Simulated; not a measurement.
# The substitutional impurity Ge_Al in AlN (P6_3mc) at charge +1, part 2 of 2

One charge state (+1) of a substitutional impurity in AlN (P6_3mc), run in a cell of 72 host atoms with 1 Al taken out and 1 Ge put in.

Plane-wave PAW DFT, r2SCAN and HSE06; relaxation and single points of a defect supercell at fixed charge in a uniform background.

So far: Set-up; Relaxing the atoms, r2SCAN.

### Step 3. Relaxation, HSE06

Level of this step: plane-wave PAW DFT, HSE06; relaxation of all atoms of a supercell at fixed charge in a uniform background; PAW set soft_1.

A change of functional changes the forces, most of all where a carrier localises, so the structure is relaxed again under HSE06.

Input file qp1.hrelax/input.yaml:

```yaml
crystal:
  checkpoint: "../qp1.relax.run"
  host: checkpoint
total_charge: 1
basis:
  ecutwfc: 420
  xc_grid: 2
hamiltonian:
  xc: hse06
  pseudopotentials: { kind: paw, paw: { folder: soft_1 } }
kpoints:
  mp_grid: { grid: [1, 1, 1], shift: [0.25, 0.25, 0.25] }
scf:
  occupations: { method: fixed }
  max_iter: 60
output:
  forces: true
  charged_corrections:
    epsilon: [4.49, 4.49, 4.72]
    static_epsilon: [8.15, 8.15, 9.65]
    defect_position: [0.444444, 0.555556, 0.499602]
relax:
  f_tol: 0.03
  max_steps: 40
  escape_saddle: false
checkpoint:
  write: "../qp1.hrelax.run"
  compress: false
  write_wavefunctions: true
  write_every: 100000
```

Launch:

```sh
> dft run input.yaml --threads 8 --pin off --max-ram 18841MiB --backend cpu --events-out ev --progress --plain --runs-dir out
```

Numbers of over 12 decimals in the logs are rounded to 6 here.

Output:

```text
[...]
Warning: kpoints.mp_grid.shift: disabling space-group detection — at a shift other than 0 and half a step a hybrid functional's run that is held to the crystal's symmetry can end above its lowest state, and by default nothing tells of it, so the full k-mesh [...]
crystal.checkpoint: the structure is that of <dir>, a `relax` run, at its step 5: its result, under r2scan at a charge of 1 e; 72 atoms read, 0 with a starting moment; this deck's functional is hse06; no density is read with it (checkpoint.read); [...]
exact exchange: scf.exx.singularity resolves to wigner_seitz, which cuts the screened interaction at the faces of the exchange supercell's Wigner-Seitz cell, so that each pair interacts once, at the shortest of its separations (the periodic images that this [...]
[...]
davidson cushion auto → on  (no smearing: the cushion is to keep the highest requested band from converging to the state above it; pin scf.eigensolver.cushion to override)
Crystal: 72 atoms, lattice volume = 748.907 Å³
Basis set: ecut = 420 eV, 14685 PW (Γ), exchange–correlation on 128×128×144 points (8 copies of the dense FFT grid, shifted against one another)
Bands: 221, of which v1, the nominal top of the filled ones, is band 149 counted from 1 (148 counted from 0)
Symmetry: 1 space group operations
k-points: 1
[...]
SCF iter   1: F=—  HF=-37092.174889 eV  |F-HF|=—  |Δ(HF+E_count)|=         —  Δρ=1.43e-1  dr2=1.83e2  ethr=1.00e-1  ⟨swp⟩=5.0  Hψ=848  notcnv=0
[...]
SCF iter  12: F=-37038.135775 eV  HF=-37038.135775 eV  |F-HF|=3.41e-8  |Δ(HF+E_count)|=   3.46e-9  Δρ=2.38e-6  dr2=5.17e-8  ethr=6.94e-11  ⟨swp⟩=4.0  Hψ=562  notcnv=0
SCF 1 converged in 12 iterations: F = -37038.135775 eV  dr2 = 5.17e-8
[...]
Exchange kernel: α = 0.2500, screened, ω = 0.2079 Å⁻¹, Wigner–Seitz truncation, v(0) = 858.6100 eV·Å³, q-mesh 1×1×1, nearest image of the exchange supercell L = 9.32 Å, pair-density grid 45×45×48, without the augmentation charges, whose exchange is taken in [...]
Frozen-core exchange: fock
[...]
SCF iter   7: F=-37055.553099 eV  HF=-37055.553101 eV  |F-HF|=2.44e-6  |Δ(HF+E_count)|=   2.43e-5  Δρ=2.15e-5  dr2=7.45e-6  ethr=2.96e-8  ⟨swp⟩=4.0  Hψ=606  notcnv=0
SCF 2 stopped early in 7 iterations: F = -37055.553099 eV  dr2 = 7.45e-6
  Residual-converged pass: ⟨swp⟩=3.0  Hψ=564  notcnv=0  max |occ|·‖R‖ = 3.6e-6 eV (tolerance 6.7e-6 eV)  dr2=7.51e-6  dr2_onsite=6.49e-7  max |Δocc| = 0.0e0
hybrid outer 1: dexx = +1.058e-1 eV, tail = 8.48e-5 eV
SCF iter   1: F=—  HF=-37055.552663 eV  |F-HF|=—  |Δ(HF+E_count)|=         —  Δρ=2.15e-5  dr2=2.78e-6  ethr=1.42e-7  ⟨swp⟩=5.0  Hψ=554  notcnv=0
[...]
SCF iter   4: F=-37055.552664 eV  HF=-37055.552664 eV  |F-HF|=1.62e-9  |Δ(HF+E_count)|=   2.19e-8  Δρ=1.00e-6  dr2=4.36e-9  ethr=4.04e-11  ⟨swp⟩=4.0  Hψ=618  notcnv=0
SCF 3 converged in 4 iterations: F = -37055.552664 eV  dr2 = 4.36e-9
[...]
hybrid outer 2: dexx = +6.895e-7 eV, tail = 1.52e-8 eV, Δε = 1.33e-3 eV (about 2.42e-5 eV left of the loop's levels), ΔF = 3.44e-3 eV/Å (tail 2.32e-4)
relax step   1: F+E_penalty+E_count = -37055.55266367 eV  Δ(F+E_penalty+E_count) = +0.000e0 eV  max|allowed force component| = 8.633e-2 eV/Å  Δτ_max = 0.0000 Å  (23 SCF iters, accepted)
[...]
relax step   2: F+E_penalty+E_count = -37055.55312703 eV  Δ(F+E_penalty+E_count) = -4.634e-4 eV  max|allowed force component| = 3.646e-2 eV/Å  Δτ_max = 0.0021 Å  (9 SCF iters, accepted)
[...]
relax step   3: F+E_penalty+E_count = -37055.55322963 eV  Δ(F+E_penalty+E_count) = -1.026e-4 eV  max|allowed force component| = 3.028e-3 eV/Å  Δτ_max = 0.0015 Å  (9 SCF iters, accepted)
hybrid SCF converged: 2 outer / 9 inner (+0 warm-up), last move |dexx| = 3.35e-9 eV, tail = 6.39e-9 eV
Stability not checked: this state was not tested for a lower state beside it, because the functional holds exact exchange (a hybrid, or Hartree-Fock), whose exchange loop this test does not read (fock_operator; see scf.lower_state_search)
Free energy (F): -37055.553230 eV
[...]
Internal energy: -37055.553230 eV  (E = F + TS)
E sigma→0 (E₀):  -37055.553230 eV
Fermi energy:    6.133559 eV
[...]
--- Forces (eV/Å), atoms counted from 1 ---
  atom   1  Al    -0.00011202    -0.00009162    -0.00134020
  atom   2  Al     0.00067571    -0.00191823    -0.00143217
  [... 8 atoms left out ...]
  atom  11  N     -0.00089495     0.00041715     0.00031671
  [... 1 atom left out ...]
  atom  13  Al    -0.00152784    -0.00071890    -0.00051926
  [... 20 atoms left out ...]
  atom  34  Ge     0.00030933    -0.00006044    -0.00011225
  atom  35  N      0.00005983    -0.00034999     0.00037101
  atom  36  N      0.00034151    -0.00026807    -0.00236595
  atom  37  Al     0.00087010    -0.00067517     0.00014991
  [... 2 atoms left out ...]
  atom  40  N      0.00018868    -0.00005640     0.00085061
  atom  41  Al     0.00004242     0.00054362    -0.00116750
  [... 1 atom left out ...]
  atom  43  N     -0.00102616     0.00026124     0.00033356
  [... 1 atom left out ...]
  atom  45  Al    -0.00042873     0.00169990    -0.00056969
  [... 27 atoms left out ...]
  max |Σ_I F_I| component: 1.54e-4 eV/Å
[...]
--- Band table (eV) ---
[...]
guard bands above this table: 21 of the run's 221 bands. The solve was not asked for them (output.publish_guard_bands: true or output.eigenvalues: true publishes all)
--- Relaxed structure (3 steps of the walk, 3 accepted, 0 SCFs on fresh bases) ---
  F+E_penalty+E_count = -37055.55322963 eV   max|allowed force component| = 3.028e-3 eV/Å
  atoms:
    - { symbol: Al, position: [0.222123, 0.110599, 0.248789] }
    - { symbol: Al, position: [0.109784, 0.218947, 0.500121] }
    [... 8 atoms left out ...]
    - { symbol: N, position: [0.224515, 0.445523, 0.440116] }
    [... 1 atom left out ...]
    - { symbol: Al, position: [0.218964, 0.442557, 0.750792] }
    [... 20 atoms left out ...]
    - { symbol: Ge, position: [0.444383, 0.555522, 0.499811] }
    - { symbol: N, position: [0.554119, 0.445793, 0.440103] }
    - { symbol: N, position: [0.444649, 0.555252, 0.190286] }
    - { symbol: Al, position: [0.557267, 0.442641, 0.750762] }
    [... 2 atoms left out ...]
    - { symbol: N, position: [0.444655, 0.555238, 0.688257] }
    - { symbol: Al, position: [0.555868, 0.777940, 0.245862] }
    [... 1 atom left out ...]
    - { symbol: N, position: [0.554374, 0.775382, 0.440109] }
    [... 1 atom left out ...]
    - { symbol: Al, position: [0.557344, 0.780938, 0.750792] }
    [... 27 atoms left out ...]
```

Run time: 3.5 min. Hardware: 8 threads of Arm Neoverse V1, shared host; peak memory 1.9 GiB; 26 min of CPU time.

No atom moved by 0.005 Å in the relaxation.

The largest force component ends at 0.0030 eV/Å, within the tolerance of 0.03 eV/Å. The energy fell by 0.00 eV.

Neighbours of Ge34 at the end:

| atom | distance (Å) |
| --- | --- |
| N35 | 1.868 |
| N43 | 1.871 |
| N11 | 1.871 |
| N40 | 1.876 |
| N36 | 3.082 |
| Al45 | 3.091 |
| Al13 | 3.091 |
| Al37 | 3.092 |
| Al9 | 3.101 |
| Al41 | 3.101 |
| Al33 | 3.102 |
| Al10 | 3.126 |
| Al42 | 3.126 |
| Al66 | 3.128 |
| Al2 | 3.128 |
| Al26 | 3.128 |

### Step 4. Single point on the relaxed structure

This run also reports how far each state near the gap is spread.

Input file qp1.hyb/input.yaml:

```yaml
crystal:
  checkpoint: "../qp1.hrelax.run"
  host: checkpoint
total_charge: 1
basis:
  ecutwfc: 420
  xc_grid: 2
hamiltonian:
  xc: hse06
  pseudopotentials: { kind: paw, paw: { folder: soft_1 } }
kpoints:
  mp_grid: { grid: [1, 1, 1], shift: [0.25, 0.25, 0.25] }
scf:
  occupations: { method: fixed }
  max_iter: 60
output:
  forces: true
  charged_corrections:
    epsilon: [4.49, 4.49, 4.72]
    static_epsilon: [8.15, 8.15, 9.65]
    defect_position: [0.444444, 0.555556, 0.499602]
  eigenvalues: true
  eigenstates: { localisation: true }
  populations: true
checkpoint:
  read: "../qp1.hrelax.run"
  write: "../qp1.hyb.run"
  compress: false
  write_wavefunctions: false
  write_every: 100000
```

Output:

```text
[...]
Crystal: 72 atoms, lattice volume = 748.907 Å³
Basis set: ecut = 420 eV, 14685 PW (Γ), exchange–correlation on 128×128×144 points (8 copies of the dense FFT grid, shifted against one another)
Bands: 221, of which v1, the nominal top of the filled ones, is band 149 counted from 1 (148 counted from 0)
Symmetry: 1 space group operations
k-points: 1
[...]
Stability of the state it starts from, as read at its close in the unpolarized treatment: not read, because the functional holds exact exchange (a hybrid, or Hartree-Fock), whose exchange loop this test does not read (fock_operator)
[...]
Frozen-core exchange: fock
[...]
SCF iter   2: F=-37055.553230 eV  HF=-37055.553230 eV  |F-HF|=1.09e-10  |Δ(HF+E_count)|=  4.22e-10  Δρ=5.24e-7  dr2=4.97e-10  ethr=2.18e-12 (applied; sched 1.00e-12)  ⟨swp⟩=2.0  Hψ=487  notcnv=0
SCF 1 converged in 2 iterations: F = -37055.553230 eV  dr2 = 4.97e-10
[...]
[... 2 atoms left out ...]
  atom  40  N      0.00018695    -0.00005569     0.00096136
  atom  41  Al     0.00004252     0.00055058    -0.00116420
  [... 1 atom left out ...]
  atom  43  N     -0.00101286     0.00033827     0.00030108
  [... 1 atom left out ...]
  atom  45  Al    -0.00042806     0.00169549    -0.00056714
  [... 27 atoms left out ...]
  max |Σ_I F_I| component: 9.92e-5 eV/Å
[...]
F Makov-Payne    = n/a  (the rows are of the electrons' constant alone; dft place-levels tells what screens the charge)
[...]
--- Band table (eV) ---
[...]
--- Löwdin populations: 72 sites ---
  site symbol       q [e]
     0     Al      1.8771
     1     Al      1.8789
  [... 8 atoms left out ...]
    10      N      5.9363
  [... 1 atom left out ...]
    12     Al      1.8786
  [... 20 atoms left out ...]
    33     Ge     12.8017
    34      N      5.9368
    35      N      6.0476
    36     Al      1.8786
  [... 2 atoms left out ...]
    39      N      5.9428
    40     Al      1.8775
  [... 1 atom left out ...]
    42      N      5.9363
  [... 1 atom left out ...]
    44     Al      1.8785
  [... 27 atoms left out ...]
  spilling = 0.007945 (of n_electrons = 298.000000)
[key lines of the parts left out:]
Free energy (F): -37055.553230 eV
Fermi energy:    6.133559 eV
```

Wall time 54 s (8 threads); peak memory 2.1 GiB.

In the SCF lines HF is the Harris–Foulkes energy and dr2 the Hartree energy of the density residual, in eV; the loop may stop once dr2 is under the threshold and the program's other checks hold. Hψ counts applications of the Hamiltonian.

States next to the filling edge at the first k-point, on the run's own zero (eigenstates.tsv). The participation number counts the atoms that a state is spread over, of 72; bands count from 0.

| spin | band | energy (eV) | occupation | participation | largest share on | share |
| --- | --- | --- | --- | --- | --- | --- |
| both | 143 | 5.763 | 2.00 | 40.6 | N55 | 0.05 |
| both | 144 | 5.776 | 2.00 | 40.0 | N39 | 0.05 |
| both | 145 | 5.945 | 2.00 | 40.9 | N36 | 0.05 |
| both | 146 | 5.968 | 2.00 | 41.2 | N23 | 0.05 |
| both | 147 | 6.017 | 2.00 | 36.4 | N52 | 0.04 |
| both | 148 | 6.134 | 2.00 | 43.0 | N20 | 0.04 |
| both | 149 | 12.741 | 0.00 | 29.3 | Ge34 | 0.12 |
| both | 150 | 12.968 | 0.00 | 60.5 | Ge34 | 0.04 |
| both | 151 | 13.064 | 0.00 | 50.8 | Ge34 | 0.06 |
| both | 152 | 13.246 | 0.00 | 61.1 | Ge34 | 0.04 |
| both | 153 | 13.309 | 0.00 | 66.1 | Al49 | 0.03 |

Under HSE06 at one point at (¼, ¼, ¼), the highest filled state is spread over 43 of 72 atoms, and the lowest empty one, 6.61 eV above it, is spread over 29 of 72 atoms.

Löwdin populations of the atoms near the centre, and their excess over far atoms of the same element, which can also hold differences between inequivalent host sites (the log counts sites from 0):

| atom | distance from the centre (Å) | electrons | excess |
| --- | --- | --- | --- |
| Ge34 | 0.00 | 12.802 | - |
| N35 | 1.87 | 5.937 | -0.104 |
| N43 | 1.87 | 5.936 | -0.105 |
| N11 | 1.87 | 5.936 | -0.105 |
| N40 | 1.88 | 5.943 | -0.098 |
| N36 | 3.08 | 6.048 | 0.007 |
| Al45 | 3.09 | 1.879 | 0.000 |
| Al13 | 3.09 | 1.879 | 0.000 |

### Step 5. Outcome

| Property | Result |
| --- | --- |
| charge | +1 |
| total moment | none, the run has no spin polarisation |
| energy gained in the first finished relaxation of this state as set up | 2.38 eV, from the randomly displaced start |
| largest displacement from the ideal sites (HSE06) | 0.03 Å, counted against the far atoms |
| neighbours of Ge34 (HSE06) | N 1.87, N 1.87, N 1.87, N 1.88, N 3.08, Al 3.09, Al 3.09, Al 3.09, Al 3.10, Al 3.10, Al 3.10, Al 3.13, Al 3.13, Al 3.13 Å |
| move of Ge34 off its site | 0.01 Å |
| highest filled state at the first k-point | spread over 43 of 72 atoms |
| lowest empty state at the first k-point | 6.61 eV above it, spread over 29 of 72 atoms |

**Reading.** At charge +1 the cell relaxes by 2.38 eV from its start (a figure that depends in part on that start) in its first finished relaxation; after the last one (HSE06) atoms stand up to 0.03 Å from the ideal sites; at the first k-point the highest filled state is spread over 43 of 72 atoms and the lowest empty one lies 6.61 eV above it. The energy fell by 2.380 eV from the randomly displaced start; against the sites as typed, Al41 ends farthest off, by 0.03 Å, once the mean shift is taken out. Keep in mind: one k-point off the zone centre stands for the whole zone.

[Logs are printed without paths, hosts, clocks, repeated set-up lines and the standing remarks that a program may print on its own settings, such as how far it seeks lower states.]

[Hosts, paths, dates, database ids (printed as entryN), source tags and the programs' standing remarks are cut or masked in the printed files.]

[A defect's name tells the site on which it was built; relaxed atoms can leave that site.]

[For some hosts the program warned that the k-mesh of the response run may be too coarse for force constants and the static dielectric constant; such warnings are not shown here.]
